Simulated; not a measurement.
# CrAu4: unfolded bands, part 2 of 2

Aim: the bands of CrAu4 unfolded onto the small cell's zone, to see what the superstructure does to them. Spin–orbit coupling is left out of the bands unless a step names it.

DFT, r2SCAN, plane-wave PAW, default files, scalar-relativistic (the session's first sound run).

So far: Set-up; Effective bands.

### 2. Effective bands (continued)

Peaks of A(k,E) at the labelled points: for each region the eleven nearest the zero at most, each over 6 % of that point's highest, and the highest may be left out; weight and spread sum the levels within three half widths or 0.3 eV, so near peaks share levels. Peaks of the spectral function, the first 40 of 64 rows:

```tsv
point	weight on	E (eV)	A (1/eV)	weight near the peak	rms spread of levels (eV)
Γ	total	-5.47	5.199	1.741	0.05
Γ	total	-4.95	5.005	1.547	0.051
Γ	total	-4.15	4.418	2.033	0.105
Γ	total	-3.95	3.839	2.033	0.105
Γ	total	-3.39	6.701	2.494	0.048
Γ	total	-2.55	1.095	0.308	0.055
Γ	total	-1.27	1.163	0.702	0.125
Γ	total	-1.05	1.331	0.702	0.125
Γ	total	-0.57	0.729	0.199	0
Γ	total	1.73	0.592	0.187	0.056
Γ	total	3.13	1.605	0.511	0.014
X	total	-3.19	1.465	1.168	0.123
X	total	-2.95	3.208	1.699	0.189
X	total	-2.51	3.238	1.642	0.106
X	total	-0.93	2.565	1.182	0.104
X	total	-0.75	2.232	1.637	0.199
X	total	-0.45	2.09	1.16	0.158
X	total	1.19	3.733	1.978	0.111
X	total	1.41	3.75	1.978	0.111
X	total	1.97	1.237	0.318	0
X	total	2.43	1.164	0.514	0.133
X	total	2.69	0.874	0.514	0.133
U	total	-3.23	3.624	1.376	0.102
U	total	-2.41	2.073	0.633	0.022
U	total	-1.79	0.76	0.178	0
U	total	-1.39	1.162	0.707	0.102
U	total	-1.21	1.71	0.707	0.102
U	total	-0.67	0.923	0.337	0.078
U	total	0.03	0.353	0.234	0.123
U	total	0.29	0.612	0.234	0.123
U	total	0.71	0.516	0.143	0
U	total	2.31	0.809	0.239	0
U	total	3.01	0.943	0.445	0.121
K	total	-3.49	2.414	1.003	0.093
K	total	-2.87	2.143	0.81	0.086
K	total	-2.23	3.555	1.102	0.024
K	total	-1.19	0.709	0.333	0.124
K	total	-0.93	0.831	0.467	0.161
K	total	-0.83	0.752	0.302	0.074
K	total	-0.39	1.291	0.408	0.052
```

The DOS has structure finer than the step of the table below, so its rows give means over 0.5 eV, whole bins alone (the curve runs from -11.1 to 7.33 eV). Peaks (eV: height): total -6.17: 11.0, -5.17: 10.3, -4.67: 11.6, -3.27: 13.0; Au 5d -6.17: 9.53, -5.17: 9.70, -4.67: 10.8, -3.27: 11.9; Cr 3d -1.27: 1.66, -0.78: 5.17, 3.42: 4.52, 3.92: 1.54; Au 6s -6.88: 1.61, -1.77: 0.781, 1.82: 0.655, 3.42: 0.624; Au 6p* 3.42: 0.681, 6.22: 0.953.

* holds the states left over by the projection beside any projected weight of its own, shared among the starred shells. The DOS by E, zero at the Fermi level; means over each step; values in states/eV/cell:

```tsv
E (eV)	total	Au 5d	Cr 3d	Au 6s	Au 6p*	Cr 4s	Cr 4p*
-10.0	0	0	0	0	0	0	0
-9.5	0.0939	3.4e-4	1.9e-5	0.0759	3.8e-4	0.0171	1.1e-4
-9.0	0.322	0.00386	3.3e-4	0.262	0.00201	0.0526	6.1e-4
-8.5	0.506	0.0180	0.00158	0.411	0.00421	0.0696	0.00136
-8.0	0.787	0.0719	0.00525	0.625	0.00735	0.0749	0.00264
-7.5	1.13	0.267	0.0170	0.771	0.00961	0.0578	0.00357
-7.0	3.56	2.05	0.0927	1.27	0.0184	0.120	0.00606
-6.5	7.72	6.31	0.198	0.990	0.0280	0.186	0.00755
-6.0	9.41	8.36	0.229	0.610	0.0479	0.150	0.0125
-5.5	8.17	7.55	0.174	0.295	0.0675	0.0621	0.0175
-5.0	9.29	8.68	0.172	0.265	0.0822	0.0627	0.0203
-4.5	10.4	9.63	0.188	0.327	0.113	0.102	0.0279
-4.0	9.11	8.29	0.307	0.313	0.103	0.0729	0.0256
-3.5	9.83	9.00	0.336	0.305	0.0914	0.0797	0.0222
-3.0	7.68	6.96	0.312	0.238	0.0798	0.0719	0.0193
-2.5	6.38	5.86	0.198	0.204	0.0519	0.0527	0.0126
-2.0	3.33	2.05	0.648	0.483	0.0759	0.0449	0.0189
-1.5	3.11	1.02	1.34	0.524	0.142	0.0464	0.0352
-1.0	3.40	0.727	2.15	0.346	0.118	0.0316	0.0290
-0.5	4.64	0.839	3.14	0.367	0.165	0.0941	0.0406
0.0	2.01	0.337	0.742	0.441	0.282	0.143	0.0701
0.5	1.55	0.234	0.415	0.414	0.294	0.122	0.0732
1.0	1.34	0.178	0.288	0.383	0.308	0.111	0.0767
1.5	1.26	0.150	0.213	0.387	0.323	0.101	0.0807
2.0	1.82	0.201	0.424	0.569	0.423	0.0948	0.106
2.5	1.96	0.165	0.760	0.400	0.435	0.0872	0.109
3.0	2.81	0.190	1.46	0.467	0.471	0.105	0.117
3.5	4.09	0.225	2.69	0.479	0.475	0.101	0.118
4.0	2.42	0.0904	1.26	0.440	0.395	0.133	0.0986
4.5	1.84	0.0650	0.571	0.424	0.539	0.101	0.135
5.0	1.89	0.0517	0.467	0.467	0.636	0.112	0.159
5.5	2.07	0.0480	0.400	0.512	0.780	0.132	0.195
6.0	1.90	0.0376	0.218	0.387	0.914	0.119	0.228
6.5	1.74	0.0311	0.121	0.332	0.909	0.119	0.227
7.0	1.46	0.0231	0.0654	0.230	0.833	0.103	0.208
```

This run's widths, added to any smearing of the DOS itself: Gaussian 0.35 eV, Lorentzian 0.2 eV plus 0.05 an eV of depth. The intensity by binding energy, zero at the Fermi level; values in % of the maximum within 13 eV:

```tsv
binding energy (eV)	21.2 eV	60 eV	1253.6 eV	1486.7 eV	5950 eV
-1.0	1.64	1.78	1.35	1.34	1.33
-0.5	2.64	2.97	1.99	1.95	1.93
0.0	9.47	11.4	5.66	5.45	5.42
0.5	29.1	36.6	14.1	13.3	12.2
1.0	26.6	32.6	14.7	14.1	13.3
1.5	25.9	29.4	19.0	18.7	18.6
2.0	36.4	38.1	33.1	32.9	33.1
2.5	62.8	63.3	61.7	61.7	61.6
3.0	79.6	80.1	78.6	78.5	78.4
3.5	94.8	95.2	94.0	93.9	93.8
4.0	93.7	94.0	93.2	93.1	93.1
4.5	99.5	99.5	99.4	99.4	99.4
5.0	93.3	93.3	93.3	93.3	93.3
5.5	84.4	84.4	84.4	84.4	84.6
6.0	81.2	81.3	81.4	81.4	82.0
6.5	62.3	62.3	62.7	62.7	64.0
7.0	30.4	30.4	31.1	31.1	32.7
7.5	12.3	12.2	12.9	13.0	14.2
8.0	6.12	6.02	6.65	6.66	7.68
8.5	3.66	3.59	4.06	4.06	4.79
9.0	2.47	2.42	2.73	2.73	3.21
9.5	1.79	1.77	1.91	1.91	2.15
10.0	1.37	1.36	1.41	1.41	1.51
10.5	1.09	1.09	1.11	1.11	1.17
11.0	0.899	0.901	0.909	0.909	0.945
```

Maxima picked by a test of local sharpness, so broad peaks and shoulders can be missing; peaks within 0.45 eV of a curve's cut are left out. Valence peaks, by row:

```tsv
photon energy (eV)	binding energy (eV)	height (% of the maximum within 13 eV)	main shell	its share (%)
21.2	4.6	100	Au 5d	98.35
21.2	3.4	95.16	Au 5d	97.31
21.2	0.7	33.2	Cr 3d	62.81
60	4.6	100	Au 5d	97.88
60	3.4	95.59	Au 5d	96.4
60	0.7	41.79	Cr 3d	71
1254	4.6	100	Au 5d	99.21
1254	3.45	94.3	Au 5d	99.07
1254	0.7	16.04	Au 5d	76.19
1487	4.6	100	Au 5d	99.27
1487	3.45	94.26	Au 5d	99.18
1487	0.75	15.12	Au 5d	81.31
5950	4.6	100	Au 5d	98.75
5950	3.45	94.14	Au 5d	98.77
5950	0.75	13.72	Au 5d	89.13
```

Shapes are the site's partial DOS without matrix elements, which overweights lines from ligand s bands. Intensity against emission energy less the core level's binding energy, zero at the Fermi level; read off at these points; values in % of the unpolarised maximum:

```tsv
emission energy less the core level's binding energy (eV)	Au L-beta5	Cr L-alpha
-11.00	20.7	0.180
-10.50	23.8	0.211
-10.00	27.6	0.254
-9.50	32.2	0.317
-9.00	37.8	0.419
-8.50	44.4	0.605
-8.00	52.2	0.985
-7.50	60.9	1.89
-7.00	70.1	3.91
-6.50	79.2	6.50
-6.00	87.4	7.60
-5.50	94.0	7.28
-5.00	98.3	7.44
-4.50	100.0	8.61
-4.00	98.9	11.2
-3.50	95.2	12.9
-3.00	89.2	12.9
-2.50	81.4	13.7
-2.00	72.7	27.3
-1.50	63.7	48.7
-1.00	55.2	80.2
-0.68	50.0	99.8
-0.50	47.3	90.4
0.00	40.5	30.9
0.50	34.6	6.61
1.00	29.6	2.73
```

Window up to 7.3 eV. Shell moments, by row:

```tsv
element	shell	occupied states an atom	centre of occupied part (eV)	rms width of occupied part (eV)	centre up to the window's top (eV)	rms width up to the window's top (eV)
Au	6s	1.114	-5.228	2.619	-1.656	4.915
Au	6p*	0.1675	-2.8	2.075	3.439	3.263
Au	5d	9.736	-4.411	1.461	-4.252	1.792
Cr	4s	0.7625	-4.904	2.592	-0.4535	4.916
Cr	4p*	0.1681	-2.877	2.137	3.426	3.294
Cr	3d	4.975	-1.71	1.681	0.7681	2.95
```

Broadened DOS, unweighted empty DOS against E, zero at the Fermi level; read off at these points:

```tsv
E (eV)	broadened DOS, unweighted empty DOS (states/eV/cell)
-0.93	1.6e-5
-0.72	7.0e-4
-0.53	0.0137
-0.33	0.121
-0.12	0.512
-0.03	0.817
0.07	1.13
0.28	1.51
0.47	1.55
0.68	1.48
0.88	1.40
1.18	1.28
1.38	1.26
1.57	1.35
1.77	1.55
1.98	1.77
2.17	1.90
2.38	1.96
2.58	2.02
2.77	2.27
2.98	2.84
3.17	3.66
3.38	4.18
3.58	3.60
3.77	2.71
3.98	2.44
4.17	2.30
4.38	2.03
4.58	1.86
4.88	1.87
5.08	1.92
5.28	2.00
5.47	2.04
5.67	1.99
5.88	1.93
6.08	1.88
6.28	1.82
6.47	1.74
6.67	1.64
```

Recipe: projected DOS times atomic cross section and asymmetry factor (unpolarised light, 60° from the beam), occupied states only, Fermi edge at 20 K, a Lorentzian width of 0.2 eV growing by 0.05 eV per eV of binding energy, and a resolution of 0.35 eV. Curves are cut 10 eV under the photon energy, above any shell that the free atom's threshold puts out of reach, or at the lower edge of the window: 11.1 eV at 21.2 eV, 11.1 eV at 60 eV, 11.1 eV at 1253.6 eV, 11.1 eV at 1486.7 eV and 11.1 eV at 5950 eV. A star in tables and legends marks shells that hold the states left over by the projection (1.5 % of the filled ones), a stand-in for orbitals that the files don't project on. Matrix elements of the solid and inelastic losses aren't modelled, nor non-dipole terms, which matter above 3 keV.

How the area divides among the shells (%):

```tsv
shell	21.2 eV	60 eV	1253.6 eV	1486.7 eV	5950 eV
Au 6s	0.3	0.1	1.3	1.3	3.1
Au 5d	92.1	89.6	97.3	97.6	96.5
Cr 3d	7.4	10.3	1.2	0.9	0.1
```

Cross sections used, in Mb an electron:

```tsv
shell	21.2 eV	60 eV	1253.6 eV	1486.7 eV	5950 eV
Au 6s	0.081	0.010	3.6e-4	2.8e-4	2.6e-5
Au 5d	3.0	1.3	0.0033	0.0024	9.5e-5
Cr 3d	1.9	1.2	3.2e-4	1.7e-4	6.2e-7
```

States with weight above 0.08 nearest the zero at Γ of the zone, within the window kept, -8.9 to 3.6 eV (levels that the program groups as degenerate share a row):

```tsv
E (eV)	weight, total	spin
-3.35	0.61	up
-3.33	0.59	down
-2.54	0.29	up
-1.28	0.28	up
-1.08	0.18	down
-1.00	0.23	up
-0.56	0.20	up
1.74	0.18	down
3.13	0.28	down
3.15	0.22	down
```

States with weight above 0.08 nearest the zero at X of the zone, within the window kept, -8.9 to 3.6 eV (levels that the program groups as degenerate share a row):

```tsv
E (eV)	weight, total	spin
-2.42	0.61	down
-1.01	0.10	up
-0.94	0.60	up
-0.74	0.48	up
-0.46	0.46	up
-0.35	0.22	up
1.19	0.99	up
1.41	0.99	down
1.98	0.32	down
2.43	0.30	down
```

At the Fermi level the DOS is 1.97 states/eV a cell.

### 3. With LDA

This step: DFT, LDA, plane-wave PAW, default files, scalar-relativistic.

The run is repeated with LDA on the same cell, to see how much the levels hang on the functional.

input.yaml

```yaml
crystal:
  lattice:
    - [-3.2432046951, 3.2432046951, 2.03815844]
    - [3.2432046951, -3.2432046951, 2.03815844]
    - [3.2432046951, 3.2432046951, -2.03815844]
  atoms:
    - { symbol: Au, position: [0.2031955, 0.60242946, 0.80562496] }
    - { symbol: Au, position: [0.7968045, 0.39757054, 0.19437504] }
    - { symbol: Au, position: [0.60242946, 0.7968045, 0.39923396] }
    - { symbol: Au, position: [0.39757054, 0.2031955, 0.60076604] }
    - { symbol: Cr, position: [0.0, 0.0, 0.0], spin: 3.0 }
magnetization:
  spin_polarized: true
kpoints:
  mp_grid: { grid: [10, 10, 10] }
scf:
  occupations: { method: fermi_dirac, width: 0.05 }
  n_extra_bands: 10
hamiltonian:
  xc: lda
  pseudopotentials: { kind: paw }
output:
  forces: true
  stress: true
  eigenstates:
    kpoints:
      - [0.0, 0.0, 0.0]
      - [0.08351017, -0.08351017, 0.04175508]
      - [0.16702033, -0.16702033, 0.08351017]
      - [0.2505305, -0.2505305, 0.12526525]
      - [0.33404067, -0.33404067, 0.16702033]
      - [0.41755083, -0.41755083, 0.20877542]
      # [... 46 more points ...]
      - [-0.081388, 0.081388, -0.331919]
      - [-0.039633, 0.039633, -0.415429]
    e_range: [-9.0, 4.0]
    unfold: { supercell_matrix: [[2, -1, 0], [-1, 2, -1], [-1, 0, 2]] }
```

Started as:

```
$ dft run input.yaml --threads 4 --pin off --max-ram 10240MiB --backend cpu --events-out ev --progress --plain --runs-dir out
```

Numbers of over 12 decimals in the logs are rounded to 6 here.

The program printed:

```text
[...]
Crystal: 5 atoms, lattice volume = 85.752 Å³
Basis set: ecut = 420 eV, 1703 PW (Γ)
Bands: 55, of which v1, the nominal top of the filled ones, is band 45 counted from 1 (44 counted from 0)
Symmetry: 8 space group operations
[...]
k-points: 144 of 1000
[...]
Starting moments: Σ|m| = 3 μB on 1 of 5 sites
[...]
SCF iter   1: F=—  HF=-54787.942505 eV  |F-HF|=—  |Δ(HF+E_count)|=         —  Δρ=9.40e-2 (↑9.40e-2 ↓6.95e-2)  dr2=3.09e1  dr2_m=1.07e0  M=3.637 μB ∫|m|=3.817 μB  β_m=0.30  ethr=3.10e-3  ⟨swp⟩=5.0  Hψ=48127  notcnv=0  defer=95
[...]
SCF iter  12: F=-54782.131576 eV  HF=-54782.131576 eV  |F-HF|=2.43e-9  |Δ(HF+E_count)|=   4.15e-9  Δρ=1.22e-6 (↑1.22e-6 ↓3.56e-7)  dr2=2.80e-9  dr2_m=2.31e-10  M=3.637 μB ∫|m|=3.824 μB  ethr=3.88e-11  ⟨swp⟩=8.4  Hψ=53888  notcnv=0
SCF 1 converged in 12 iterations: F = -54782.131576 eV  dr2 = 2.80e-9
[...]
NSCF: frozen V_eff on 54 k-points
SCF converged after 12 iterations
Magnetization: 3.6374 μB (46.8187 up, 43.1813 down)
Absolute magnetization: 3.8344 μB (∫|ρ↑−ρ↓|, with the PAW one-centre terms)
[...]
Per-site moments (μB) at R_I (Å): [(0.015354, 1.180335), (0.015354, 1.180335), (0.015354, 1.180335), (0.015354, 1.180335), (3.396488, 1.188537)]
Free energy (F): -54782.131576 eV
[...]
Internal energy: -54782.110344 eV  (E = F + TS)
E sigma→0 (E₀):  -54782.120960 eV
Entropy (-TS):   -0.021233 eV (-4.247 meV/atom)
Fermi energy:    18.450067 eV
[...]
--- Forces (eV/Å), atoms counted from 1 ---
  atom   1  Au     0.01251698     0.03739837     0.00000000
  atom   2  Au    -0.01251698    -0.03739837    -0.00000000
  atom   3  Au    -0.03739837     0.01251698    -0.00000000
  atom   4  Au     0.03739837    -0.01251698     0.00000000
  atom   5  Cr    -0.00000000    -0.00000000     0.00000000
  max |Σ_I F_I| component: 6.94e-18 eV/Å
--- Stress (GPa, compression-positive) ---
      -10.643568       0.000000       0.000000
       -0.000000     -10.643568       0.000000
       -0.000000       0.000000     -10.879346
  P = ⅓ Tr σ = -10.7222 GPa (-107.222 kbar)
--- Band table (eV; the first three rows and the last of 288) ---
  k-point 0 ↑: bands = [... 41 lower, 16.4445, 17.4396, 17.7483, 18.0787, 18.0787, 20.3580, 20.3580, 20.5888, ... 6 higher]
  k-point 1 ↑: bands = [... 41 lower, 16.4272, 17.4212, 17.7442, 18.0705, 18.1127, 19.4685, 20.3448, 20.8660, ... 6 higher]
  k-point 2 ↑: bands = [... 41 lower, 16.3990, 17.3776, 17.7440, 18.0434, 18.1838, 18.6697, 20.2758, 20.9008, ... 6 higher]
  k-point 143 ↓: bands = [... 41 lower, 16.6166, 16.8677, 16.8677, 19.8219, 20.7109, 20.7109, 20.7347, 20.7870, ... 6 higher]
```

Elapsed: 20 s, on 4 threads of Intel Xeon Platinum 8488C (Sapphire Rapids), shared host; peak memory 1.2 GiB; 77 s of CPU time.

This step gave:

- free energy: -54782.1316 eV
- energy at zero smearing: -54782.1210 eV
- smearing term TS: 0.02123 eV
- Fermi energy: 18.45 eV
- magnetization: 3.637 μB
- absolute magnetization: 3.834 μB
- site moments: 0.01535, 0.01535, 0.01535, 0.01535, 3.396 μB
- pressure: -10.72 GPa

A(k,E), total, spin up over k along the path and E. Zero: Fermi level.

Ten even steps from '_' (0.00 eV⁻¹) to '@' (2.96 eV⁻¹), each cell a mean:
```
______________::____::__________________________________--__
______________________________________________::____________
____________::::____....__________________________________==
____________--________::______________________::__________..
______________________....__________________________________
..........++==--..::::..--::::............--++::::::----====
::....::::****++--::....::......::::::....--++....::....::**
__..__________..::____________..____......::....____......__
________==++____..::____....____________::::....____________
......--==::::::::..--::__::........__..::++--::::::::----::
::----++++::------::........--------==++--::::::....__::----
++++****==..__..::::======--++++====++--==....::--====::..__
**++++--________::--..::==**==++****====--::::--::....::..__
::++==..__________..--==**++**==::::++####==--==--....::____
==::__..____________++++::::::======--::..::----==**++______
--::----________::==::::--....__::::..______..__--**==::____
______::++--__::++++------____________________..--..::##==__
______..==**@@##--..____::..__________________--______..**@@
______::__....____________::____________==++++____________..
____..::__________________::__________--..__________________
____::______________________::________..____________________
__..::______________________::______--______________________
```
Columns: k along the path (Å⁻¹) from 0 to 6.89 (not evenly spaced); rows upwards: E (eV) from -8.7 to 2.56.

Peaks of A(k,E) at the labelled points: for each region the eleven nearest the zero at most, each over 6 % of that point's highest, and the highest may be left out; weight and spread sum the levels within three half widths or 0.3 eV, so near peaks share levels. Peaks of the spectral function, the first 40 of 66 rows:

```tsv
point	weight on	E (eV)	A (1/eV)	weight near the peak	rms spread of levels (eV)
Γ	total	-3.68	6.554	2.083	0.099
Γ	total	-3.14	9.626	2.483	0.047
Γ	total	-3.06	9.553	2.483	0.047
Γ	total	-2.38	2.008	0.312	0.047
Γ	total	-1.3	1.463	0.51	0.139
Γ	total	-1.02	1.887	0.51	0.139
Γ	total	-0.7	1.615	0.238	0
Γ	total	-0.38	1.297	0.199	0
Γ	total	0.98	1.483	0.232	0
Γ	total	1.86	1.849	0.563	0.076
Γ	total	1.96	2.117	0.563	0.076
X	total	-2.26	4.394	1.584	0.114
X	total	-2.18	4.76	1.584	0.114
X	total	-0.68	4.903	1.2	0.066
X	total	-0.56	3.736	1.2	0.066
X	total	-0.24	3.365	0.671	0.039
X	total	1.06	7.004	2.38	0.094
X	total	1.26	7.603	2.737	0.138
X	total	1.48	2.803	1.887	0.14
X	total	1.68	1.229	0.497	0.086
X	total	2.22	2.22	0.486	0.068
X	total	2.36	1.3	0.486	0.068
U	total	-2.16	3.603	0.631	0.019
U	total	-1.6	1.21	0.173	0
U	total	-1.22	1.727	0.727	0.1
U	total	-1	2.77	0.727	0.1
U	total	-0.54	1.013	0.326	0.051
U	total	-0.44	1.577	0.326	0.051
U	total	0.08	1.669	0.467	0.106
U	total	0.32	1.215	0.467	0.106
U	total	1.66	1.137	0.389	0.12
U	total	1.9	1.384	0.575	0.163
U	total	2.06	1.343	0.411	0.097
K	total	-2.6	3.063	0.833	0.085
K	total	-2.52	2.514	0.803	0.063
K	total	-1.98	6.699	1.106	0.021
K	total	-0.98	0.925	0.131	0
K	total	-0.66	1.606	0.312	0.029
K	total	-0.2	2.434	0.465	0.071
K	total	0	0.495	0.465	0.071
```

Levels are drawn here with a half width of 0.05 eV, so heights of A(k,E) don't compare between steps with other widths.

### 4. Results

| Quantity | Value |
| --- | --- |
| least gap of the main run, on its meshes and path | under 0.05 eV or none |
| weight of the stored levels near the edges (6 eV each way at most) held by levels of under half a state | 71 %, in 30.5 levels a point |
| strongest listed peak within 13 eV of the zero, at 1486.7 eV | 4.6 eV binding, mostly Au 5d |
| strongest listed peak within 13 eV of the zero, at 21.2 eV | 4.6 eV binding, mostly Au 5d |
| Au 5d centre of the filled part | -4.41 eV (9.7 states an atom) |

What this shows: In CrAu4, 5 % of the unfolded weight of the stored levels near the edges (6 eV each way at most) lies in levels of weight 0.8 or more, which follow one band of the small cell, and 71 % in levels under 0.5 (counting the strongest levels, 40 or so a point); close or degenerate levels can share a band's weight without a visible splitting, and the cell has no clear gap on its mesh. At 21.2 eV the valence spectrum has its highest listed peaks within 10.7 eV at 0.7 eV (Cr 3d), 3.4 eV (Au 5d) and 4.6 eV (Au 5d). At 1486.7 eV the valence spectrum has its highest listed peaks within 10.7 eV at 3.5 eV (Au 5d) and 4.6 eV (Au 5d). The shell named is the one with most of the intensity, cross sections included, not always the one with most states there. The state is magnetic, reached from one typed start; no other magnetic start was tried. The structure comes from a computed Materials Project entry, not from a measurement. r²SCAN tends to overstate moments in itinerant metals. Spin–orbit coupling is left out, which matters for the heavy atoms here. The small cell is a construct: the lattice that results if the sites told apart by the superstructure are taken as alike. No such crystal need exist. Point labels of the unfolded spectra are those of the small cell's ideal zone; band tables of other cells use their own zones, and a strained cell shifts the points a little. In an ordered cell, fractional weights come from the new period, which folds the small cell's bands onto each other and mixes them.

[Logs are printed without paths, hosts, clocks, repeated set-up lines and the standing remarks that a program may print on its own settings, such as how far it seeks lower states.]

[Hosts, paths, dates, database ids (printed as entryN), source tags and the programs' standing remarks are cut or masked in the printed files.]

[Maps of the electrostatic potential energy from the program leave out the sawtooth potential of an applied field or a dipole correction, so their vacuum need not be flat; work functions include it.]
